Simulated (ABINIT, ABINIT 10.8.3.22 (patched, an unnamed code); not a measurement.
# CsH (Pm-3m): one start, several treatments of the self-energy

Aim: compare treatments of exchange, screening and correlation for the gap of CsH (Pm-3m).

Calculated with ABINIT 10.8.3.22 (patched build); LDA and many-body steps on it, plane waves.

**1. Set-up**

Symmetry: Pm-3m, No. 221, cubic system. Conventional cell: a = 3.818 Å, b = 3.818 Å, c = 3.818 Å, α = 90.00°, β = 90.00°, γ = 90.00°. Nearest to Cs lie 8 H at 3.31 Å. Nearest to H lie 8 Cs at 3.31 Å. Farther neighbours are not listed.

The cell and positions are those that the Materials Project relaxed with its own functionals (PBE, PBE+U or r2SCAN), kept fixed. Spin-orbit coupling is left out unless a step names it.

**2. Empty states on the mesh, 4×4×4 mesh, 103 bands**

This step: ABINIT 10.8.3.22 (patched build); DFT, LDA, plane waves, norm-conserving pseudopotentials.

The sums over transitions need many empty states on a uniform mesh; this step solves for them.

File run.abi:

```
acell 3*1.0 Angstrom
rprim 
  3.818408540000 0.000000000000 0.000000000000
  0.000000000000 3.818408540000 0.000000000000
  0.000000000000 0.000000000000 3.818408540000
ntypat 2
znucl 55 1
natom 2
typat 1 2
xred 
  0.000000000000 0.000000000000 0.000000000000
  0.500000000000 0.500000000000 0.500000000000
pp_dirpath "pseudos"
pseudos "Cs.upf, H.upf"
ecut 31
ngkpt 4 4 4
nshiftk 1
shiftk 0 0 0
kptopt 1
chksymbreak 0
iscf -2
irdden 1
istwfk *1
nband 103
nbdbuf 8
tolwfr 1e-09
nstep 60
prtvol 0
indata_prefix "in"
outdata_prefix "out"
tmpdata_prefix "tmp"
```

Command:

```console
$ abinit run.abi > log
```

Numbers of over 12 decimals in the logs are rounded to 6 here.

The log of the run:

```text
.Version 10.8.3.22 of ABINIT. v10.8.2 released Aug 2026.

 Symmetries : space group Pm -3 m (#221); Bravais cP (primitive cubic)
[... echo of the input left out ...]
== DATASET  1 ==================================================================
-   mpi_nproc: 1, omp_nthreads: -1 (-1 if OMP is not activated)

--- !DatasetInfo
iteration_state: {dtset: 1, }
dimensions: {natom: 2, nkpt: 10, mband: 103, nsppol: 1, nspinor: 1, nspden: 1, mpw: 3136, }
cutoff_energies: {ecut:  31.0, pawecutdg:  -1.0, }
[...]
2.15821    2.15821    2.17911    2.17911    2.17911    2.19647    2.19647    2.19647
   2.70776    2.70776    2.77754    2.77754    2.77754    2.83326    2.85043    2.85043
   2.85043    2.85340    2.85340    2.85340    2.89946    3.04283    3.04295
 prteigrs : prtvol=0 or 1, do not print more k-points.

== END DATASET(S) ==============================================================
================================================================================

 -outvars: echo values of variables after computation  --------
            nband         103
             nkpt          10
          spgroup         221
 [... the other variables as echoed above ...]

 Calculation completed.
```

Wall time 72 s (1 MPI rank of Arm Neoverse V1, shared host); peak memory 0.11 GiB.

Numbers from this step:

```yaml
gap: 2.297 eV
k_of_the_valence_top: 0.5, 0.5, 0.5
k_of_the_conduction_bottom: 0.5, 0, 0
least_direct_gap: 2.488 eV
k_points_computed: 10
lowest_point_of_the_top_converged_band_above_the_valence_top: 66.6088 eV
```

On this mesh the gap is 2.297 eV.

The density comes from a self-consistent run that is not shown.

**3. Screening, 4×4×4 mesh, 41 bands, screening to 114.3 eV**

The RPA dielectric matrix is built and inverted for each q.

This step: RPA screening on LDA, plane waves, norm-conserving pseudopotentials.

run.abi, as its differences from that of step 2:

```diff
@@ -20,10 +20,11 @@
 chksymbreak 0
-iscf -2
-irdden 1
 istwfk *1
-nband 103
-nbdbuf 8
-tolwfr 1e-09
-nstep 60
-prtvol 0
+occopt 1
+irdwfk 1
+optdriver 3
+nband 41
+ecuteps 4.2
+inclvkb 2
+awtr 1
+symchi 1
 indata_prefix "in"
```

Command:

```console
$ abinit run.abi > log
```

The log of the run:

```text
.Version 10.8.3.22 of ABINIT. v10.8.2 released Aug 2026.

 Symmetries : space group Pm -3 m (#221); Bravais cP (primitive cubic)
[... echo of the input left out ...]
== DATASET  1 ==================================================================
-   mpi_nproc: 1, omp_nthreads: -1 (-1 if OMP is not activated)

--- !DatasetInfo
iteration_state: {dtset: 1, }
dimensions: {natom: 2, nkpt: 10, mband: 41, nsppol: 1, nspinor: 1, nspden: 1, mpw: 3136, }
cutoff_energies: {ecut:  31.0, pawecutdg:  -1.0, }
electrons: {nelect:   1.00000000E+01, charge:   0.00000000E+00, occopt:   1.00000000E+00, tsmear:   1.00000000E-02, }

 SCREENING: Calculation of the susceptibility and dielectric matrices

 Based on a program developped by R.W. Godby, V. Olevano, G. Onida, and L. Reining.
 Incorporated in ABINIT by V. Olevano, G.-M. Rignanese, and M. Torrent.
.Using double precision arithmetic ; gwpc =  8

[... cell and pseudopotentials left out ...]
--------------------------------------------------------------------------------

 ==== K-mesh for the wavefunctions ====
 Number of points in the irreducible wedge :    10
[... list of points left out ...]
 Together with 48 symmetry operations and time-reversal symmetry
 yields    64 points in the full Brillouin Zone.

 ==== Q-mesh for the screening function ====
 Number of points in the irreducible wedge :    10
[... list of points left out ...]
 Together with 48 symmetry operations and time-reversal symmetry
 yields    64 points in the full Brillouin Zone.

 setmesh: FFT mesh size selected  =    25x   25x   25
          total number of points  =        15625

 vcoul_init : cutoff-mode = AUXILIARY_FUNCTION
 q-points for optical limit:   1
     1)      0.000010    0.000020    0.000030

- screening: taking advantage of time-reversal symmetry
- Maximum band index for partially occupied states nbvw = 5
- Remaining bands to be divided among processors   nbcw = 36
- Number of bands treated by each node ~36

 Number of electrons calculated from density =   10.0000; Expected =   10.0000
 average of density, n =  0.026617
 r_s =    2.0777
 omega_plasma =   15.7374 [eV]

 calculating chi0 at frequencies [eV] :
  1    0.000000E+00    0.000000E+00
  2    0.000000E+00    1.573743E+01

--------------------------------------------------------------------------------
  q-point number  1        q = ( 0.000000, 0.000000, 0.000000) [r.l.u.]
--------------------------------------------------------------------------------
[... chi0 elements left out ...]
 For q-point:  0.000010 0.000020 0.000030
  dielectric constant =   3.8327
  dielectric constant without local fields =   4.3566

  Average fulfillment of the sum rule on Im[epsilon] for q-point    1 :     68.06  [%]
[... wings left out ...]
  q-point number  2        q = ( 0.250000, 0.000000, 0.000000) [r.l.u.]
--------------------------------------------------------------------------------
[... chi0 elements left out ...]
  Average fulfillment of the sum rule on Im[epsilon] for q-point    2 :     94.16  [%]

 [... 8 further q-points ...]
```

Elapsed: 15 s, on 1 MPI rank; peak memory 0.19 GiB.

Numbers from this step:

| Item | Value |
| --- | --- |
| ε∞ with local fields, on this mesh, along the program's q direction | 3.833 |
| the same without local fields | 4.357 |
| plasma frequency | 15.74 eV |
| plane waves in the screening matrix | 171 |

Local fields lower ε∞ by 12 %. On a Γ-centred mesh this coarse the value itself is usually too large, while a short band sum pulls it down.

**4. G0W0, Godby-Needs plasmon pole**

The self-energy is evaluated for the states that the input lists, and the levels follow from it, in one-shot runs by the linearised quasiparticle equation.

This step: G0W0 on LDA, plane waves, norm-conserving pseudopotentials.

run.abi, as its differences from that of step 3:

```diff
@@ -23,8 +23,19 @@
 irdwfk 1
-optdriver 3
+optdriver 4
 nband 41
+gwcalctyp 0
+ecutsigx 31
+symsigma 1
+nkptgw 3
+kptgw 
+  0.5000000000 0.5000000000 0.5000000000
+  0.5000000000 0.0000000000 0.0000000000
+  0.0000000000 0.0000000000 0.0000000000
+bdgw 
+  2 8
+  3 7
+  2 7
 ecuteps 4.2
-inclvkb 2
-awtr 1
-symchi 1
+irdscr 1
+ppmodel 1
 indata_prefix "in"
```

Command:

```console
$ abinit run.abi > log
```

The log of the run:

```text
.Version 10.8.3.22 of ABINIT. v10.8.2 released Aug 2026.

 Symmetries : space group Pm -3 m (#221); Bravais cP (primitive cubic)
[... echo of the input left out ...]
== DATASET  1 ==================================================================
-   mpi_nproc: 1, omp_nthreads: -1 (-1 if OMP is not activated)

--- !DatasetInfo
iteration_state: {dtset: 1, }
dimensions: {natom: 2, nkpt: 10, mband: 41, nsppol: 1, nspinor: 1, nspden: 1, mpw: 3136, }
cutoff_energies: {ecut:  31.0, pawecutdg:  -1.0, }
electrons: {nelect:   1.00000000E+01, charge:   0.00000000E+00, occopt:   1.00000000E+00, tsmear:   1.00000000E-02, }

 SIGMA: Calculation of the GW corrections

 Based on a program developped by R.W. Godby, V. Olevano, G. Onida, and L. Reining.
 Incorporated in ABINIT by V. Olevano, G.-M. Rignanese, and M. Torrent.
.Using double precision arithmetic ; gwpc =  8

[... cell and pseudopotentials left out ...]
--------------------------------------------------------------------------------

 ==== K-mesh for the wavefunctions ====
 Number of points in the irreducible wedge :    10
[... list of points left out ...]
 Together with 48 symmetry operations and time-reversal symmetry
 yields    64 points in the full Brillouin Zone.

 ==== Q-mesh for screening function ====
 Number of points in the irreducible wedge :    10
[... list of points left out ...]
 Together with 48 symmetry operations and time-reversal symmetry
 yields    64 points in the full Brillouin Zone.

 vcoul_init : cutoff-mode = AUXILIARY_FUNCTION
 q-points for optical limit:   1
     1)      0.000010    0.000020    0.000030
 setmesh: FFT mesh size selected  =    40x   40x   40
          total number of points  =        64000

 Number of electrons calculated from density =   10.0000; Expected =   10.0000
 average of density, n =  0.026617
 r_s =    2.0777
 omega_plasma =   15.7374 [eV]

 === KS Band Gaps ===
  >>>> For spin  1
   Minimum direct gap =   2.4881 [eV], located at k-point      :   0.5000  0.5000  0.5000
   Fundamental gap    =   2.2974 [eV], Top of valence bands at :   0.5000  0.5000  0.5000
                                       Bottom of conduction at :   0.5000  0.0000  0.0000
 SIGMA fundamental parameters:
 PLASMON POLE MODEL  1
 number of plane-waves for SigmaX                 3071
 number of plane-waves for SigmaC and W            171
 number of plane-waves for wavefunctions          3071
 number of bands                                    41
 number of independent spin polarizations            1
 number of spinorial components                      1
 number of k-points in IBZ                          10
 number of q-points in IBZ                          10
 number of symmetry operations                      48
 number of k-points in BZ                           64
 number of q-points in BZ                           64
 number of frequencies for dSigma/dE                 9
 frequency step for dSigma/dE [eV]                0.25
 number of omega for Sigma on real axis              0
 max omega for Sigma on real axis  [eV]           0.00
 zcut for avoiding poles [eV]                     0.10

 EPSILON^-1 parameters (SCR file):
 dimension of the eps^-1 matrix on file            171
 dimension of the eps^-1 matrix used               171
 number of plane-waves for wavefunctions          3071
 number of bands                                    41
 number of q-points in IBZ                          10
 number of frequencies                               2
 number of real frequencies                          1
 number of imag frequencies                          1

 matrix elements of self-energy operator (all in [eV])

 Perturbative Calculation

--- !SelfEnergy_ee
iteration_state: {dtset: 1, }
kpoint     : [   0.500,    0.500,    0.500, ]
spin       : 1
KS_gap     :    2.488
QP_gap     :    4.402
Delta_QP_KS:    1.913
data: !SigmaeeData |
     Band     E0 <VxcDFT>   SigX SigC(E0)      Z dSigC/dE  Sig(E)    E-E0       E
        2  -6.265 -12.525 -17.202   2.925   0.773  -0.293 -13.880  -1.355  -7.620
        3  -6.265 -12.525 -17.202   2.925   0.773  -0.293 -13.880  -1.355  -7.620
        4  -6.265 -12.525 -17.202   2.925   0.773  -0.293 -13.880  -1.355  -7.620
        5   2.652  -9.762 -12.821   1.793   0.772  -0.295 -10.740  -0.977   1.675
        6   5.141  -7.818  -3.689  -2.994   0.825  -0.213  -6.882   0.936   6.077
        7   5.141  -7.818  -3.689  -2.994   0.825  -0.213  -6.882   0.936   6.077
[...]
--- !SelfEnergy_ee
iteration_state: {dtset: 1, }
kpoint     : [   0.500,    0.000,    0.000, ]
spin       : 1
KS_gap     :    2.559
QP_gap     :    4.563
Delta_QP_KS:    2.004
data: !SigmaeeData |
     Band     E0 <VxcDFT>   SigX SigC(E0)      Z dSigC/dE  Sig(E)    E-E0       E
[...]
--- !SelfEnergy_ee
iteration_state: {dtset: 1, }
kpoint     : [   0.000,    0.000,    0.000, ]
spin       : 1
KS_gap     :    5.220
QP_gap     :    7.454
Delta_QP_KS:    2.234
data: !SigmaeeData |
     Band     E0 <VxcDFT>   SigX SigC(E0)      Z dSigC/dE  Sig(E)    E-E0       E
[...]
5   0.539  -8.712 -12.293   2.192   0.765  -0.306  -9.775  -1.063  -0.524
        6   5.759  -8.498  -3.789  -3.280   0.820  -0.220  -7.327   1.171   6.930
        7   5.759  -8.498  -3.789  -3.280   0.820  -0.220  -7.327   1.171   6.930

== END DATASET(S) ==============================================================
================================================================================

 -outvars: echo values of variables after computation  --------
           etotal      0.0000000000E+00
            nband          41
             nkpt          10
          spgroup         221
 [... the other variables as echoed above ...]

 Calculation completed.
```

The job ended after 16 s (1 MPI rank; peak memory 0.21 GiB).

Numbers from this step:

- G0W0 gap on the points computed: 4.261 eV
- starting gap on the mesh: 2.297 eV
- k of the valence top: 0.5, 0.5, 0.5
- k of the conduction bottom: 0.5, 0, 0
- Z at the valence top: 0.772
- Z at the conduction bottom: 0.827
- least direct G0W0 gap on the computed points: 4.402 eV

The gap on the mesh goes from 2.30 eV to 4.26 eV, a correction of +1.96 eV.

**5. G0W0, von der Linden-Horsch plasmon pole**

run.abi, as its differences from that of step 4:

```diff
@@ -39,3 +39,3 @@
 irdscr 1
-ppmodel 1
+ppmodel 3
 indata_prefix "in"
```

Command:

```console
$ abinit run.abi > log
```

The log of the run:

```text
.Version 10.8.3.22 of ABINIT. v10.8.2 released Aug 2026.

 Symmetries : space group Pm -3 m (#221); Bravais cP (primitive cubic)
[... echo of the input left out ...]
== DATASET  1 ==================================================================
-   mpi_nproc: 1, omp_nthreads: -1 (-1 if OMP is not activated)

--- !DatasetInfo
iteration_state: {dtset: 1, }
dimensions: {natom: 2, nkpt: 10, mband: 41, nsppol: 1, nspinor: 1, nspden: 1, mpw: 3136, }
cutoff_energies: {ecut:  31.0, pawecutdg:  -1.0, }
electrons: {nelect:   1.00000000E+01, charge:   0.00000000E+00, occopt:   1.00000000E+00, tsmear:   1.00000000E-02, }

 SIGMA: Calculation of the GW corrections

 Based on a program developped by R.W. Godby, V. Olevano, G. Onida, and L. Reining.
 Incorporated in ABINIT by V. Olevano, G.-M. Rignanese, and M. Torrent.
.Using double precision arithmetic ; gwpc =  8

[... cell and pseudopotentials left out ...]
--------------------------------------------------------------------------------

 ==== K-mesh for the wavefunctions ====
 Number of points in the irreducible wedge :    10
[... list of points left out ...]
 Together with 48 symmetry operations and time-reversal symmetry
 yields    64 points in the full Brillouin Zone.

 ==== Q-mesh for screening function ====
 Number of points in the irreducible wedge :    10
[... list of points left out ...]
 Together with 48 symmetry operations and time-reversal symmetry
 yields    64 points in the full Brillouin Zone.

 vcoul_init : cutoff-mode = AUXILIARY_FUNCTION
 q-points for optical limit:   1
     1)      0.000010    0.000020    0.000030
 setmesh: FFT mesh size selected  =    40x   40x   40
          total number of points  =        64000

 Number of electrons calculated from density =   10.0000; Expected =   10.0000
[...]
number of plane-waves for wavefunctions          3071
 number of bands                                    41
 number of q-points in IBZ                          10
 number of frequencies                               2
 number of real frequencies                          1
 number of imag frequencies                          1

 matrix elements of self-energy operator (all in [eV])

 Perturbative Calculation

--- !SelfEnergy_ee
iteration_state: {dtset: 1, }
kpoint     : [   0.500,    0.500,    0.500, ]
spin       : 1
KS_gap     :    2.488
QP_gap     :    4.483
Delta_QP_KS:    1.995
data: !SigmaeeData |
     Band     E0 <VxcDFT>   SigX SigC(E0)      Z dSigC/dE  Sig(E)    E-E0       E
        2  -6.265 -12.525 -17.202   2.617   0.834  -0.199 -14.243  -1.718  -7.983
        3  -6.265 -12.525 -17.202   2.617   0.834  -0.199 -14.243  -1.718  -7.983
        4  -6.265 -12.525 -17.202   2.617   0.834  -0.199 -14.243  -1.718  -7.983
[...]
--- !SelfEnergy_ee
iteration_state: {dtset: 1, }
kpoint     : [   0.500,    0.000,    0.000, ]
spin       : 1
KS_gap     :    2.559
QP_gap     :    4.639
Delta_QP_KS:    2.080
data: !SigmaeeData |
     Band     E0 <VxcDFT>   SigX SigC(E0)      Z dSigC/dE  Sig(E)    E-E0       E
[...]
--- !SelfEnergy_ee
iteration_state: {dtset: 1, }
kpoint     : [   0.000,    0.000,    0.000, ]
spin       : 1
KS_gap     :    5.220
QP_gap     :    7.678
Delta_QP_KS:    2.458
data: !SigmaeeData |
     Band     E0 <VxcDFT>   SigX SigC(E0)      Z dSigC/dE  Sig(E)    E-E0       E
[...]
6   5.759  -8.498  -3.789  -3.484   0.860  -0.162  -7.445   1.053   6.812
        7   5.759  -8.498  -3.789  -3.484   0.860  -0.162  -7.445   1.053   6.812

== END DATASET(S) ==============================================================
================================================================================

 -outvars: echo values of variables after computation  --------
           etotal      0.0000000000E+00
            nband          41
             nkpt          10
          spgroup         221
 [... the other variables as echoed above ...]

 Calculation completed.
```

The job ended after 7.1 s (1 MPI rank; peak memory 0.21 GiB).

This step gave:

- G0W0 gap on the points computed: 4.343 eV
- starting gap on the mesh: 2.297 eV
- k of the valence top: 0.5, 0.5, 0.5
- k of the conduction bottom: 0.5, 0, 0
- Z at the valence top: 0.815
- Z at the conduction bottom: 0.864
- least direct G0W0 gap on the computed points: 4.483 eV

Against G0W0 in ABINIT (4×4×4 mesh, 41 bands, screening to 114.3 eV, Godby-Needs plasmon pole), the gap moves by +0.082 eV.

**6. G0W0, Engel-Farid plasmon pole**

run.abi, as its differences from that of step 5:

```diff
@@ -39,3 +39,3 @@
 irdscr 1
-ppmodel 3
+ppmodel 4
 indata_prefix "in"
```

Command:

```console
$ abinit run.abi > log
```

The log of the run:

```text
.Version 10.8.3.22 of ABINIT. v10.8.2 released Aug 2026.

 Symmetries : space group Pm -3 m (#221); Bravais cP (primitive cubic)
[... echo of the input left out ...]
== DATASET  1 ==================================================================
-   mpi_nproc: 1, omp_nthreads: -1 (-1 if OMP is not activated)

--- !DatasetInfo
iteration_state: {dtset: 1, }
dimensions: {natom: 2, nkpt: 10, mband: 41, nsppol: 1, nspinor: 1, nspden: 1, mpw: 3136, }
cutoff_energies: {ecut:  31.0, pawecutdg:  -1.0, }
[...]
Band     E0 <VxcDFT>   SigX SigC(E0)      Z dSigC/dE  Sig(E)    E-E0       E
[...]
6   5.759  -8.498  -3.789  -3.358   0.826  -0.210  -7.382   1.116   6.875
        7   5.759  -8.498  -3.789  -3.358   0.826  -0.210  -7.382   1.116   6.875

== END DATASET(S) ==============================================================
================================================================================

 -outvars: echo values of variables after computation  --------
           etotal      0.0000000000E+00
            nband          41
             nkpt          10
          spgroup         221
 [... the other variables as echoed above ...]

 Calculation completed.
```

Run time: 7 s. Hardware: 1 MPI rank; peak memory 0.21 GiB.

This step gave:

* G0W0 gap on the points computed: 4.195 eV
* starting gap on the mesh: 2.297 eV
* k of the valence top: 0.5, 0.5, 0.5
* k of the conduction bottom: 0.5, 0, 0
* least direct G0W0 gap on the computed points: 4.349 eV

Against G0W0 in ABINIT (4×4×4 mesh, 41 bands, screening to 114.3 eV, Godby-Needs plasmon pole), the gap moves by −0.066 eV.

(Continued in part 2 of 2.)

[Paths, hosts, dates, memory and timing lines, banners, echoed tables and standing remarks are left out of the program output.]

[Logs are printed without paths, hosts, clocks, repeated set-up lines and the standing remarks that a program may print on its own settings, such as how far it seeks lower states.]

[Runs of the session that timed out or met a known fault of the program may be left out.]

[Hosts, paths, dates, database ids (printed as entryN), source tags and the programs' standing remarks are cut or masked in the printed files.]

[G0W0 gaps are taken among the corrected bands and points alone; a level outside them can change the order at an edge.]

[Where the unnamed code stands beside ABINIT at settings called matched, ABINIT's density can come from a denser mesh and the files from another edition; pairs whose starting gaps differed by over 0.03 eV were left out, so agreement reads better than it is.]
